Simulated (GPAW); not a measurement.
# AlP: plasmons and their dispersion

What would EELS show for AlP at finite q? The cell comes from an older database entry, whose edges can differ from later determinations, mostly by under a per cent.

Method: DFT, PBE, plane-wave PAW (GPAW data sets), scalar-relativistic, RPA, finite momentum transfer, in GPAW 26.7.0.

Most raw output is cut from this account.

The database entry behind the starting cell differs from later determinations by our own check (0.1 to 0.3 % short, probably kX units), so it need not match the best structure at ambient conditions.

## Step 1: Set-up

Symmetry: F-43m, No. 216, cubic system. Conventional cell: a = 5.451 Å, b = 5.451 Å, c = 5.451 Å, α = 90.00°, β = 90.00°, γ = 90.00°. P has 4 Al at 2.36 Å nearest. Nearest to Al lie 4 P at 2.36 Å. Farther neighbours are not listed.

Structure file:

```cif
data_structure
_symmetry_space_group_name_H-M 'F-43m'
_symmetry_Int_Tables_number 216
_cell_length_a 5.4510
_cell_length_b 5.4510
_cell_length_c 5.4510
_cell_angle_alpha 90.000
_cell_angle_beta 90.000
_cell_angle_gamma 90.000
_cell_volume 161.97
loop_
_atom_site_label
_atom_site_type_symbol
_atom_site_symmetry_multiplicity
_atom_site_Wyckoff_symbol
_atom_site_fract_x
_atom_site_fract_y
_atom_site_fract_z
_atom_site_occupancy
P1 P 4 c 0.25000 0.25000 0.25000 1
Al1 Al 4 a 0.00000 0.00000 0.00000 1
```

## Step 2: Ground state

First the ground state: is it a metal or has it a gap?

This step: DFT, PBE, plane-wave PAW (GPAW data sets), scalar-relativistic, ground state (GPAW 26.7.0).

Contents of gs.py:

```python
from ase import Atoms
from ase.dft.bandgap import bandgap
from gpaw import GPAW, PW, FermiDirac

atoms = Atoms(['P', 'Al'],
              cell=[[0.000000000000, 2.725500000000, 2.725500000000],
                    [2.725500000000, 0.000000000000, 2.725500000000],
                    [2.725500000000, 2.725500000000, 0.000000000000]],
              scaled_positions=[[0.750000000000, 0.750000000000, 0.750000000000],
                                [0.000000000000, 0.000000000000, 0.000000000000]],
              pbc=[True, True, True])
atoms.calc = GPAW(mode=PW(500), xc='PBE', kpts={'size': (8, 8, 8), 'gamma': True},
                  occupations=FermiDirac(0.05), maxiter=150, txt='gs.txt')
print('energy (eV)', atoms.get_potential_energy())
print('Fermi level (eV)', atoms.calc.get_fermi_level())
print('valence electrons', atoms.calc.get_number_of_electrons())
print('gap (eV)', bandgap(atoms.calc, output=None)[0])
print('direct gap (eV)', bandgap(atoms.calc, direct=True, output=None)[0])
atoms.calc.write('gs.gpw')
```

On the command line:

```console
$ OMP_NUM_THREADS=1 python gs.py
```

It took 4.5 s on 1 thread of Arm Neoverse V1, shared host; peak memory 0.13 GiB.

Numbers from this step:

| Item | Value |
| --- | --- |
| energy | -10.33 eV |
| Fermi energy | 5.090 eV |
| gap on the k-mesh | 1.567 eV |
| direct gap on the mesh | 3.343 eV |
| electrons | 8 |

There is a gap, 1.57 eV on this mesh (points off the mesh can give less).

## Step 3: Bands for the response

The response needs many more empty bands than the density does.

This step: DFT, PBE, plane-wave PAW (GPAW data sets), scalar-relativistic, bands at fixed density (GPAW 26.7.0).

Contents of nscf.py:

```python
from ase.dft.bandgap import bandgap
from gpaw import GPAW, FermiDirac

calc = GPAW('gs.gpw').fixed_density(kpts={'size': (15, 15, 15), 'gamma': True}, nbands=46, convergence={'bands': 40},
                                    occupations=FermiDirac(0.001), txt='nscf.txt')
print('gap (eV)', bandgap(calc, output=None)[0])
print('direct gap (eV)', bandgap(calc, direct=True, output=None)[0])
print('top band over the Fermi level (eV)', min(calc.get_eigenvalues(kpt=k)[39] for k in range(len(calc.get_ibz_k_points()))) - calc.get_fermi_level())
calc.write('full.gpw', mode='all')
```

On the command line:

```console
$ OMP_NUM_THREADS=1 python nscf.py
```

It took 1.9 min on 1 thread; peak memory 0.25 GiB.

Read-outs, printed or worked out from the files:

| Property | Result |
| --- | --- |
| gap on the k-mesh | 1.596 eV |

## Step 4: Loss at finite momentum

At finite momentum transfer the loss function −Im 1/ε shows plasmons and single-particle transitions.

This step: DFT, PBE, plane-wave PAW (GPAW data sets), scalar-relativistic, RPA, finite momentum transfer (GPAW 26.7.0).

Contents of eels.py:

```python
import numpy as np
from gpaw.response.df import DielectricFunction

df = DielectricFunction('full.gpw', frequencies={'type': 'nonlinear', 'domega0': 0.03, 'omega2': 8},
                        ecut=60,
                        eta=0.2,
                        nbands=40,
                        txt='df.txt')
for i, q_c in enumerate([[0.0666666667, 0.0000000000, 0.0000000000], [0.1333333333, 0.0000000000, 0.0000000000], [0.2000000000, 0.0000000000, 0.0000000000], [0.2666666667, 0.0000000000, 0.0000000000], [0.3333333333, 0.0000000000, 0.0000000000], [0.4000000000, 0.0000000000, 0.0000000000]]):
    df.get_eels_spectrum(xc='RPA', q_c=np.array(q_c), filename=f'eels_{i}.csv')
```

On the command line:

```console
$ OMP_NUM_THREADS=1 python eels.py
```

Run time: 1.8 min. Hardware: 1 thread; peak memory 0.27 GiB.

Numbers from this step:

- centre of weight of the strongest loss peak in the window: 16.87 eV

The momentum lies along (-0.58, 0.58, 0.58). Loss function −Im 1/ε(q,E) against energy loss; read off at these points:

```
energy loss (eV)  q = 0.13 Å⁻¹  q = 0.27 Å⁻¹  q = 0.40 Å⁻¹  q = 0.53 Å⁻¹  q = 0.67 Å⁻¹  q = 0.80 Å⁻¹
             0.0             0             0             0             0             0             0
             2.0       0.00402       0.00382       0.00359       0.00333       0.00306       0.00278
             4.0        0.0287        0.0254        0.0207        0.0186        0.0162        0.0148
             6.0        0.0887        0.0900        0.0806        0.0682        0.0568        0.0506
             8.0         0.176         0.188         0.176         0.147         0.135         0.124
            10.0         0.303         0.314         0.271         0.232         0.242         0.218
            12.0         0.537         0.525         0.520         0.473         0.443         0.388
            14.0          1.27          1.25          1.09         0.951         0.934         0.784
            16.0          3.03          2.71          2.34          1.86          1.44          1.10
            17.3          2.89          3.06          2.91          2.57          2.11          1.58
            17.5          2.91          3.01          2.93          2.65          2.23          1.72
            18.0          2.85          2.79          2.85          2.79          2.48          1.98
            20.0          1.18          1.27          1.51          1.80          2.09          2.25
            22.0         0.534         0.587         0.694         0.838          1.04          1.35
            24.0         0.289         0.330         0.379         0.430         0.497         0.594
            26.0         0.263         0.254         0.244         0.240         0.261         0.307
            28.0         0.160         0.133         0.125         0.125         0.134         0.151
            30.0        0.0755        0.0718        0.0728        0.0763        0.0823        0.0999
            32.0        0.0450        0.0471        0.0515        0.0572        0.0636        0.0728
            34.0        0.0294        0.0343        0.0402        0.0446        0.0485        0.0540
            36.0        0.0247        0.0275        0.0301        0.0348        0.0408        0.0471
```

The loss function −Im 1/ε(q,E) (q = 0.13 Å⁻¹) has its highest peak at 16.0 eV.

## Step 5: Loss with ALDA

The adiabatic LDA kernel adds short-range exchange and correlation to the response; in crystals it binds no excitons.

This step: DFT, PBE, plane-wave PAW (GPAW data sets), scalar-relativistic, linear-response TDDFT with the ALDA kernel, finite momentum transfer (GPAW 26.7.0).

Edit eels.py of step 4 so:

```diff
@@ -9,2 +9,2 @@
 for i, q_c in enumerate([[0.0666666667, 0.0000000000, 0.0000000000], [0.1333333333, 0.0000000000, 0.0000000000], [0.2000000000, 0.0000000000, 0.0000000000], [0.2666666667, 0.0000000000, 0.0000000000], [0.3333333333, 0.0000000000, 0.0000000000], [0.4000000000, 0.0000000000, 0.0000000000]]):
-    df.get_eels_spectrum(xc='RPA', q_c=np.array(q_c), filename=f'eels_{i}.csv')
+    df.get_eels_spectrum(xc='ALDA', q_c=np.array(q_c), filename=f'eels_{i}.csv')
```

On the command line:

```console
$ OMP_NUM_THREADS=1 python eels.py
```

Run time: 1.9 min. Hardware: 1 thread; peak memory 0.43 GiB.

Read-outs, printed or worked out from the files:

- centre of weight of the strongest loss peak in the window: 16.98 eV

The momentum lies along (-0.58, 0.58, 0.58). Table of loss function −Im 1/ε(q,E) by energy loss; read off at these points:

```
energy loss (eV)  q = 0.13 Å⁻¹  q = 0.27 Å⁻¹  q = 0.40 Å⁻¹  q = 0.53 Å⁻¹  q = 0.67 Å⁻¹  q = 0.80 Å⁻¹
             0.0             0             0             0             0             0             0
             2.0       0.00395       0.00382       0.00365       0.00348       0.00327       0.00305
             4.0        0.0277        0.0252        0.0212        0.0196        0.0175        0.0164
             6.0        0.0842        0.0877        0.0808        0.0716        0.0620        0.0571
             8.0         0.165         0.182         0.174         0.151         0.146         0.140
            10.0         0.278         0.296         0.260         0.234         0.257         0.241
            12.0         0.497         0.501         0.513         0.486         0.476         0.434
            14.0          1.21          1.23          1.09         0.983         0.991         0.855
            16.0          3.16          2.79          2.42          1.95          1.56          1.23
            17.3          3.47          3.58          3.34          2.92          2.41          1.85
            17.5          3.51          3.52          3.38          3.05          2.57          2.04
            17.6          3.51          3.46          3.37          3.15          2.65          2.11
            18.0          3.26          3.16          3.24          3.19          2.88          2.34
            20.0          1.07          1.19          1.44          1.74          2.06          2.33
            22.0         0.484         0.539         0.624         0.737         0.907          1.17
            24.0         0.256         0.290         0.317         0.352         0.406         0.491
            26.0         0.207         0.201         0.192         0.191         0.212         0.252
            28.0         0.111        0.0961        0.0926        0.0978         0.109         0.126
            30.0        0.0553        0.0555        0.0590        0.0648        0.0711        0.0868
            32.0        0.0368        0.0401        0.0446        0.0504        0.0567        0.0661
            34.0        0.0258        0.0301        0.0349        0.0390        0.0433        0.0487
            36.0        0.0231        0.0252        0.0267        0.0300        0.0350        0.0410
```

The centre of weight of the strongest loss peak goes from 16.9 to 17.0 eV, at about the same cost with the bands' step included (this step alone took 1.9 min, against 1.8 min).

## Step 6: What came out

```
centre of weight of the strongest loss peak in the window (loss at finite momentum, q = 0.13 per Å) : 16.9 eV
centre of weight of the strongest loss peak in the window (loss with ALDA, q = 0.13 per Å)          : 17.0 eV
```

What this shows: The centre of weight of the loss peak changes by under 1 % in “loss with ALDA”. At q = 0.13 Å⁻¹ the loss function has distinct maxima near 16.1 eV. Loss at finite momentum: the centre of weight of the main loss peak, taken over the points above half height, moves from 16.9 eV at q = 0.13 Å⁻¹ to 19.4 eV at 0.80 Å⁻¹. Loss with ALDA: the centre of weight of the main loss peak, taken over the points above half height, moves from 17.0 eV at q = 0.13 Å⁻¹ to 19.0 eV at 0.80 Å⁻¹. Heights and fine structure depend on the k-mesh and the broadening typed. The window ends at 36 eV, and stronger loss can lie above it. Excitons are missing, and the PBE gap sets the onset of loss too low as a rule.

[Machine, clock and banner lines and Python warnings are left out of the logs.]

[Logs are printed without paths, hosts, clocks, repeated set-up lines and the standing remarks that a program may print on its own settings, such as how far it seeks lower states.]

[Hosts, paths, dates, database ids (printed as entryN), source tags and the programs' standing remarks are cut or masked in the printed files.]
